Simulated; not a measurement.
## BP (F-43m): V_B-H2, q = +1

Wanted: the geometry of V_B-H2 at charge +1 in BP (F-43m), and the states that it brings. We take a cell of 54 host atoms with 1 B taken out and 2 H put in.

Program: an electronic-structure code. Level of theory: plane-wave PAW DFT, r2SCAN; relaxation and single points of a defect supercell at fixed charge in a uniform background. Results are calculated unless marked as measured.

### Step 1. Set-up

The cell holds 55 atoms: 26 B, 27 P and 2 H. Cell: a = 9.623 Å, b = 9.623 Å, c = 9.623 Å, α = 60.0°, β = 60.0°, γ = 60.0°. It derives from BP (space group F-43m). Nearest the centre at fractional (0.667, 0.333, 0.667): H55 at 0.46 Å, H54 at 0.46 Å, P22 at 1.96 Å, P24 at 1.96 Å, P40 at 1.96 Å, P28 at 1.96 Å, B35 at 3.21 Å, B29 at 3.21 Å. The cell carries charge +1.

As a file:

```xyz
55
Lattice="0.0000 6.8046 6.8046 6.8046 0.0000 6.8046 6.8046 6.8046 0.0000" Properties=species:S:1:pos:R:3 pbc="T T T"
B     0.0000    0.0000    0.0000
P     3.4023    3.4023    3.4023
B     2.2682    2.2682    0.0000
P     5.6705    5.6705    3.4023
B     4.5364    4.5364    0.0000
P     7.9386    7.9386    3.4023
B     2.2682    0.0000    2.2682
P     5.6705    3.4023    5.6705
B     4.5364    2.2682    2.2682
P     7.9386    5.6705    5.6705
B     6.8046    4.5364    2.2682
P    10.2068    7.9386    5.6705
B     4.5364    0.0000    4.5364
P     7.9386    3.4023    7.9386
B     6.8046    2.2682    4.5364
P    10.2068    5.6705    7.9386
B     9.0727    4.5364    4.5364
P    12.4750    7.9386    7.9386
B     0.0000    2.2682    2.2682
P     3.4023    5.6705    5.6705
B     2.2682    4.5364    2.2682
P     5.6705    7.9386    5.6705
B     4.5364    6.8046    2.2682
P     7.9386   10.2068    5.6705
B     2.2682    2.2682    4.5364
P     5.6705    5.6705    7.9386
B     4.5364    4.5364    4.5364
P     7.9386    7.9386    7.9386
B     6.8046    6.8046    4.5364
P    10.2068   10.2068    7.9386
B     4.5364    2.2682    6.8046
P     7.9386    5.6705   10.2068
B     6.8046    4.5364    6.8046
P    10.2068    7.9386   10.2068
B     9.0727    6.8046    6.8046
P    12.4750   10.2068   10.2068
B     0.0000    4.5364    4.5364
P     3.4023    7.9386    7.9386
B     2.2682    6.8046    4.5364
P     5.6705   10.2068    7.9386
B     4.5364    9.0727    4.5364
P     7.9386   12.4750    7.9386
B     2.2682    4.5364    6.8046
P     5.6705    7.9386   10.2068
B     4.5364    6.8046    6.8046
P     7.9386   10.2068   10.2068
P    10.2068   12.4750   10.2068
B     4.5364    4.5364    9.0727
P     7.9386    7.9386   12.4750
B     6.8046    6.8046    9.0727
P    10.2068   10.2068   12.4750
B     9.0727    9.0727    9.0727
P    12.4750   12.4750   12.4750
H     6.5373    8.8055    6.5373
H     7.0718    9.3400    6.5373
```

Known beforehand: the electronic dielectric constant, 9.31, and the static one, 9.42, computed on the host (DFPT, PBEsol, on the r2SCAN cell), and a cell off the functional's own equilibrium shifts the ionic part.

The cell's shortest repeat is 9.6 Å.

### Step 2. Relaxing the atoms, r2SCAN

Random displacements of about 0.05 Å break the site symmetry at the start, so that the relaxation can reach a distorted minimum if there is one. Forces are taken on a 2×2×2 shifted mesh. The cell holds 1 electron fewer than the neutral one, with a uniform background that keeps it neutral on the whole.

qp1.relax/input.yaml reads:

```yaml
crystal:
  lattice:
    - [0.0, 2.26818541, 2.26818541]
    - [2.26818541, 0.0, 2.26818541]
    - [2.26818541, 2.26818541, 0.0]
  atoms:
    - { symbol: B, position: [0.0, 0.0, 0.0] }
    - { symbol: P, position: [0.75, 0.75, 0.75] }
  supercell: [3, 3, 3]
  defects:
    - { vacancy: 46 }
    - { interstitial: { symbol: H, position: [0.647028, 0.313695, 0.647028] } }
    - { interstitial: { symbol: H, position: [0.647028, 0.313695, 0.725582] } }
total_charge: 1
basis:
  ecutwfc: 500
  xc_grid: 2
hamiltonian:
  xc: r2scan
  pseudopotentials: { kind: paw, paw: { folder: soft_1 } }
kpoints:
  mp_grid: { grid: [2, 2, 2], shift: [0.5, 0.5, 0.5] }
scf:
  occupations: { method: fixed }
  max_iter: 60
output:
  forces: true
  charged_corrections:
    epsilon: 9.31
    static_epsilon: 9.42
    defect_position: [0.666667, 0.333333, 0.666667]
relax:
  f_tol: 0.02
  max_steps: 80
  random_displacement: { amplitude: 0.05, seed: 1523 }
checkpoint:
  write: "../qp1.relax.run"
  compress: false
  write_wavefunctions: true
  write_every: 100000
```

The run is started by

```sh
$ dft run input.yaml --threads 4 --pin off --max-ram 7536MiB --backend cpu --events-out ev --progress --plain --runs-dir out
```

Numbers of over 12 decimals in the logs are rounded to 6 here.

Output:

```text
[... repeated set-up lines and file paths are left out, and long positions are rounded to six places ...]
Engine: dft, aarch64-unknown-linux-gnu
Pseudopotentials: kind: paw
Pseudopotential: B, paw, valence charge 3, recommended cutoff 500 eV (meta_gga), soft_1/B.paw
Pseudopotential: P, paw, valence charge 5, recommended cutoff 500 eV (meta_gga), soft_1/P.paw
Pseudopotential: H, paw, valence charge 1, recommended cutoff 500 eV (meta_gga), soft_1/H.paw
Functional definition: r2SCAN
  parameter k0 = 0.174
  parameter k1 = 0.065
  parameter a1 = 4.9479
  exchange = r2scan_x(k0 = k0, k1 = k1, a1 = a1)
  correlation = r2scan_c
Crystal: 55 atoms, lattice volume = 630.129 Å³
Basis set: ecut = 500 eV, 16049 PW (Γ), exchange–correlation on 144×144×144 points (8 copies of the dense FFT grid, shifted against one another)
Bands: 162, of which v1, the nominal top of the filled ones, is band 107 counted from 1 (106 counted from 0)
Symmetry: 1 space group operations
k-points: 4 of 8 (time reversal used)
Non-local potential: B, projectors of the file, l = 0: 2, l = 1: 2, l = 2: 1
Non-local potential: P, projectors of the file, l = 0: 2, l = 1: 2, l = 2: 1
Non-local potential: H, projectors of the file, l = 0: 2, l = 1: 1
PAW form: soft (Blöchl's): semilocal exchange-correlation on the pseudo side does not see the compensation charge
PAW frozen core: B, regenerated for the run's functional (the file was generated under x = pbe(κ = 0.804, μ = 0.219515), c = pbe(β = 0.066725))
PAW frozen core: P, regenerated for the run's functional (the file was generated under x = pbe(κ = 0.804, μ = 0.219515), c = pbe(β = 0.066725))
PAW one-centre angular grid: B, 302 points (default); XC on 223 of its mesh's 2233 points in the sphere
PAW one-centre angular grid: P, 302 points (default); XC on 160 Gauss nodes
PAW one-centre angular grid: H, 302 points (default); XC on 160 Gauss nodes
Initial density: superposition of atomic densities (chi_scale 0.1, normalization cell, long waves kept (reshape's long-wave potential 0.03 eV rms))
Initial wavefunctions: pseudopotential atomic-orbital guess
Functional: x = r2scan, c = r2scan; τ floored in thin density (d = 2e-4 eV/Å³)
SCF iter   1: F=—  HF=-24639.183279 eV  |F-HF|=—  |Δ(HF+E_count)|=         —  Δρ=8.65e-2  dr2=5.22e1  dr2_τ=5.54e0  ethr=3.10e-3  ⟨swp⟩=5.2  Hψ=2344  notcnv=0  defer=207
preconditioner: auto → Resta (q_TF=auto, 2.279 Å⁻¹)  ε∞=4.4  [insulator: Δε(μ)=0.014 eV  Ē_g=11.689 eV  n_scr=136 (ndim 8)  ℏωp=21.6 eV  f_vac=0.000  ε∞_Penn≈4.4]
SCF iter   2: F=—  HF=-24629.290653 eV  |F-HF|=—  |Δ(HF+E_count)|=    9.89e0  Δρ=4.24e-2  dr2=1.08e1  dr2_τ=2.57e-1  ethr=3.10e-3  ⟨swp⟩=3.0  Hψ=1132  notcnv=0  defer=212
SCF iter   3: F=—  HF=-24628.262321 eV  |F-HF|=—  |Δ(HF+E_count)|=    1.03e0  Δρ=9.39e-3  dr2=6.42e-1  dr2_τ=2.05e-2  ethr=3.10e-3  ⟨swp⟩=3.0  Hψ=898  notcnv=0  defer=212
SCF iter   4: F=—  HF=-24628.278070 eV  |F-HF|=—  |Δ(HF+E_count)|=   1.57e-2  Δρ=2.01e-3  dr2=5.61e-2  dr2_τ=2.03e-3  ethr=3.00e-4  ⟨swp⟩=3.2  Hψ=899  notcnv=0  defer=212
SCF iter   5: F=—  HF=-24628.278145 eV  |F-HF|=—  |Δ(HF+E_count)|=   7.48e-5  Δρ=7.61e-4  dr2=3.44e-3  dr2_τ=1.85e-4  ethr=2.62e-5  ⟨swp⟩=3.5  Hψ=830  notcnv=0  defer=212
SCF iter   6: F=—  HF=-24628.279010 eV  |F-HF|=—  |Δ(HF+E_count)|=   8.65e-4  Δρ=1.32e-4  dr2=9.01e-5  dr2_τ=6.42e-6  ethr=1.61e-6  ⟨swp⟩=2.5  Hψ=1015  notcnv=0  defer=212
SCF iter   7: F=-24628.279053 eV  HF=-24628.279054 eV  |F-HF|=8.66e-7  |Δ(HF+E_count)|=   4.41e-5  Δρ=2.55e-5  dr2=3.75e-6  dr2_τ=1.55e-7  ethr=4.67e-9  ⟨swp⟩=6.0  Hψ=2201  notcnv=0
SCF 1 converged in 7 iterations: F = -24628.279053 eV  dr2 = 3.75e-6
  greatest PAW one-centre occupation: 0.780 electrons in one spin orbital (limit 2), on the P atom at site 39 (counted from 0), in its partial waves of l = 0
relax step   1: F+E_penalty+E_count = -24628.27905281 eV  Δ(F+E_penalty+E_count) = +0.000e0 eV  max|allowed force component| = 5.206e0 eV/Å  Δτ_max = 0.0000 Å  (7 SCF iters, dr2 threshold 1.00e-5 eV, accepted)
[... the SCF cycles and remarks between the steps are left out from here to the last step ...]
relax step   2: F+E_penalty+E_count = -24630.75789527 eV  Δ(F+E_penalty+E_count) = -2.479e0 eV  max|allowed force component| = 2.427e0 eV/Å  Δτ_max = 0.1984 Å  (6 SCF iters, dr2 threshold 1.00e-4 eV, accepted)
relax step   3: F+E_penalty+E_count = -24631.46388121 eV  Δ(F+E_penalty+E_count) = -7.060e-1 eV  max|allowed force component| = 1.210e0 eV/Å  Δτ_max = 0.1365 Å  (5 SCF iters, dr2 threshold 1.00e-4 eV, accepted)
relax step   4: F+E_penalty+E_count = -24631.64563025 eV  Δ(F+E_penalty+E_count) = -1.817e-1 eV  max|allowed force component| = 6.419e-1 eV/Å  Δτ_max = 0.1861 Å  (5 SCF iters, dr2 threshold 1.00e-4 eV, accepted)
relax step   5: F+E_penalty+E_count = -24631.72015736 eV  Δ(F+E_penalty+E_count) = -7.453e-2 eV  max|allowed force component| = 9.982e-2 eV/Å  Δτ_max = 0.2000 Å  (4 SCF iters, dr2 threshold 1.00e-4 eV, accepted)
relax step   6: F+E_penalty+E_count = -24631.72333612 eV  Δ(F+E_penalty+E_count) = -3.179e-3 eV  max|allowed force component| = 6.547e-2 eV/Å  Δτ_max = 0.0631 Å  (5 SCF iters, dr2 threshold 6.23e-7 eV, accepted)
relax step   7: F+E_penalty+E_count = -24631.72356499 eV  Δ(F+E_penalty+E_count) = -2.289e-4 eV  max|allowed force component| = 5.311e-2 eV/Å  Δτ_max = 0.0258 Å  (5 SCF iters, accepted)
relax step   8: F+E_penalty+E_count = -24631.72388676 eV  Δ(F+E_penalty+E_count) = -3.218e-4 eV  max|allowed force component| = 3.746e-2 eV/Å  Δτ_max = 0.0165 Å  (4 SCF iters, dr2 threshold 1.21e-6 eV, accepted)
relax step   9: F+E_penalty+E_count = -24631.72413603 eV  Δ(F+E_penalty+E_count) = -2.493e-4 eV  max|allowed force component| = 8.284e-3 eV/Å  Δτ_max = 0.0066 Å  (4 SCF iters, dr2 threshold 6.98e-7 eV, accepted)
iter 1 solved again at ethr=4.59e-11 eV; its pass at ethr=3.10e-3 eV (dr2=9.82e-8 eV) is discarded
SCF iter   1: F=—  HF=-24631.724136 eV  |F-HF|=—  |Δ(HF+E_count)|=         —  Δρ=3.68e-6  dr2=9.82e-8  dr2_τ=2.89e-9  ethr=4.59e-11  ⟨swp⟩=1.0  Hψ=1528  notcnv=0  defer=194
SCF iter   2: F=-24631.724136 eV  HF=-24631.724136 eV  |F-HF|=1.36e-8  |Δ(HF+E_count)|=   1.81e-8  Δρ=2.12e-6  dr2=2.13e-8  dr2_τ=5.20e-10  ethr=4.59e-11  ⟨swp⟩=5.0  Hψ=1677  notcnv=0
SCF 10 converged in 2 iterations: F = -24631.724136 eV  dr2 = 2.13e-8
relax step  10: F+E_penalty+E_count = -24631.72413607 eV  Δ(F+E_penalty+E_count) = -3.691e-8 eV  max|allowed force component| = 8.275e-3 eV/Å  Δτ_max = 0.0000 Å  (2 SCF iters, accepted)
NSCF: frozen V_eff on 4 k-points
the band table was solved once a step of the walk had ended and its energy, with any forces and stress, was formed, with the checks that follow a solve (3984 applications of the Hamiltonian). They found nothing against the state; [...]
iter 1 solved again at ethr=9.93e-12 eV; its pass at ethr=3.10e-3 eV (dr2=2.12e-8 eV) is discarded
SCF iter   1: F=—  HF=-24631.724136 eV  |F-HF|=—  |Δ(HF+E_count)|=         —  Δρ=2.12e-6  dr2=2.12e-8  dr2_τ=5.20e-10  ethr=9.93e-12  ⟨swp⟩=1.0  Hψ=1812  notcnv=0
SCF iter   2: F=-24631.724136 eV  HF=-24631.724136 eV  |F-HF|=5.98e-9  |Δ(HF+E_count)|=   9.70e-9  Δρ=1.33e-6  dr2=8.50e-9  dr2_τ=1.59e-10  ethr=9.92e-12  ⟨swp⟩=3.0  Hψ=1317  notcnv=0
SCF 11 converged in 2 iterations: F = -24631.724136 eV  dr2 = 8.50e-9
NSCF: frozen V_eff on 4 k-points
the band table was solved once a step of the walk had ended and its energy, with any forces and stress, was formed, with the checks that follow a solve (2449 applications of the Hamiltonian). They found nothing against the state; [...]
SCF converged after 2 iterations
Free energy (F): -24631.724136 eV
Harris-Foulkes:  -24631.724136 eV  (|F-HF|=5.98e-9)
Internal energy: -24631.724136 eV  (E = F + TS)
E sigma→0 (E₀):  -24631.724136 eV
Fermi energy:    9.093537 eV
--- Per-component energies (eV) ---
  E_band       = 477.204073
  E_kinetic    = 3224.710840
  E_local      = -1693.518812  (includes V_loc(G=0)·N_el)
  E_nonlocal   = 1042.272672
  E_hartree    = 479.888823
  E_xc         = -2717.125236
  E_vxc        = -2913.356670  (∫ρ·V_xc dr)
  E_paw        = -17353.344803  (= ΣΔE_a)
  E_vpaw       = -275.021497  (= ΣTr[D̂ρ^β])
  E_aug_tail   = -0.000145  (compensation charges beyond the density's cutoff)
  E_vtau       = 132.340097  (kinetic-family band-sum trace: ∫τ·v_τ [+ j·A + Jᵃ·Aᵃ] dr)
  E_ewald      = -7611.675238
  E_core_change = -2.932238  (= ΣΔE_core)
  E_smearing   = -0.000000  (= −TS)
  E_closure    = -0.000000  (closes the sum)
  E_deformation_potential = 16.129116  (in the stress; not in F)
  Σ components = -24631.724136   (vs F -24631.724136, Δ=0.00e0)
--- Forces (eV/Å), atoms counted from 1 ---
  atom   1  B      0.00088765    -0.00025146     0.00006634
  atom   2  P     -0.00037068    -0.00080408     0.00015987
  [... 19 atoms left out ...]
  atom  22  P      0.00286336     0.00578463     0.00630424
  [... 1 atom left out ...]
  atom  24  P      0.00834015     0.00611648    -0.00466531
  [... 3 atoms left out ...]
  atom  28  P     -0.00009137    -0.00089747    -0.00064592
  atom  29  B      0.00491698     0.00070851    -0.00038646
  [... 5 atoms left out ...]
  atom  35  B      0.00129369    -0.00164194     0.00329773
  [... 4 atoms left out ...]
  atom  40  P     -0.00093622     0.00029857     0.00155493
  atom  41  B      0.00098709    -0.00049642    -0.00114026
  [... 3 atoms left out ...]
  atom  45  B     -0.00011744     0.00048443    -0.00187941
  [... 8 atoms left out ...]
  atom  54  H     -0.00294197    -0.00445698    -0.00714454
  atom  55  H     -0.00740286    -0.00555146     0.00642426
  max |Σ_I F_I| component: 5.27e-3 eV/Å
--- Charged-cell corrections in eV (Makov–Payne, q = +1.000 e, ε = 9.420) ---
  F (periodic)     = -24631.724136  (uncorrected; the corrections below are reported, never added to it)
  E_corr1          = +0.257494  (monopole, q²α_M/2εL)
  F Makov-Payne    = -24631.466642  (F + E_corr1; no measured alignment; for a localised charge, not one spread in a band: unchecked)
  no potential alignment in this run, which stands beside a crystal: run the host's input off dft write-host-input, and read the two finished runs by dft place-levels (neither reads a slab, a wire or a sheet, whose cell leaves a vacuum)
--- Band table (eV) ---
  k-point 0: bands = ["-7.0473", "-6.0266", "-5.4200", "-5.3617", [... 154 left out ...] "15.3721", "15.6279", "15.7182", "15.7309"]
  k-point 1: bands = ["-6.7063", "-6.3576", "-6.0085", "-5.6776", [... 154 left out ...] "15.4702", "15.6828", "15.7052", "15.7385"]
  [... further k-points left out ...]
--- Relaxed structure (10 steps of the walk, 10 accepted, 0 SCFs on fresh bases) ---
  F+E_penalty+E_count = -24631.72413607 eV   max|allowed force component| = 8.275e-3 eV/Å
  atoms:
    - { symbol: B, position: [0.000497, -0.000953, 0.000664] }
    - { symbol: P, position: [0.250766, 0.248380, 0.251011] }
    [... 19 atoms left out ...]
    - { symbol: P, position: [0.578312, 0.242999, 0.573745] }
    [... 1 atom left out ...]
    - { symbol: P, position: [0.578638, 0.243876, 0.938341] }
    [... 3 atoms left out ...]
    - { symbol: P, position: [0.581456, 0.599703, 0.576448] }
    - { symbol: B, position: [0.331935, 0.332692, 0.666986] }
    [... 5 atoms left out ...]
    - { symbol: B, position: [0.335425, 0.661650, 0.668177] }
    [... 4 atoms left out ...]
    - { symbol: P, position: [0.934729, 0.246375, 0.576535] }
    - { symbol: B, position: [0.667791, -0.003340, 0.666887] }
    [... 3 atoms left out ...]
    - { symbol: B, position: [0.666934, 0.331852, 0.329441] }
    [... 8 atoms left out ...]
    - { symbol: H, position: [0.648571, 0.311510, 0.610740] }
    - { symbol: H, position: [0.649289, 0.316716, 0.761758] }
```

It took 3.7 min on 4 threads of Arm Neoverse V1, shared host; peak memory 3 GiB; 14 min of CPU time.

Step by step:

```
step  energy less that of the first step (eV)  largest force component (eV/Å)
   1                                   0.0000                          5.2057
   2                                  -2.4788                          2.4273
   3                                  -3.1848                          1.2100
   4                                  -3.3666                          0.6419
   5                                  -3.4411                          0.0998
   6                                  -3.4443                          0.0655
   7                                  -3.4445                          0.0531
   8                                  -3.4448                          0.0375
   9                                  -3.4451                          0.0083
  10                                  -3.4451                          0.0083
```

The atoms that moved most (Å, from the sites as typed, ahead of the random displacement, the mean shift of all atoms taken out):

| atom | dx | dy | dz | length |
| --- | --- | --- | --- | --- |
| H55 | 0.271 | 0.254 | 0.039 | 0.374 |
| H54 | -0.257 | -0.244 | -0.002 | 0.354 |
| P22 | -0.108 | -0.106 | -0.079 | 0.171 |
| P24 | 0.110 | 0.108 | -0.071 | 0.170 |
| P28 | 0.069 | -0.067 | 0.101 | 0.140 |
| P40 | -0.066 | 0.070 | 0.101 | 0.139 |
| B43 | 0.035 | 0.035 | -0.005 | 0.050 |
| B45 | -0.032 | -0.032 | -0.006 | 0.045 |

The largest force component ends at 0.0083 eV/Å, within the tolerance of 0.02 eV/Å. The energy fell by 3.45 eV, counted from the randomly displaced start.

Neighbours of the ideal centre at the end:

```
atom  distance (Å)
 H54         0.779
 H55         0.786
 P28         2.093
 P40         2.106
 P22         2.134
 P24         2.135
 B35         3.174
  B5         3.190
 B50         3.201
 B52         3.206
  B9         3.208
 B11         3.215
 B29         3.223
 B25         3.224
 B37         3.229
 B41         3.233
```

Neighbours of the added atoms: H54: P22 1.39, H55 1.48, P40 2.38 Å; H55: P24 1.40, H54 1.48, P28 2.36 Å.

(Continued in part 2 of 2.)

[Logs are printed without paths, hosts, clocks, repeated set-up lines and the standing remarks that a program may print on its own settings, such as how far it seeks lower states.]

[Hosts, paths, dates, database ids (printed as entryN), source tags and the programs' standing remarks are cut or masked in the printed files.]

[A defect's name tells the site on which it was built; relaxed atoms can leave that site.]

[For some hosts the program warned that the k-mesh of the response run may be too coarse for force constants and the static dielectric constant; such warnings are not shown here.]
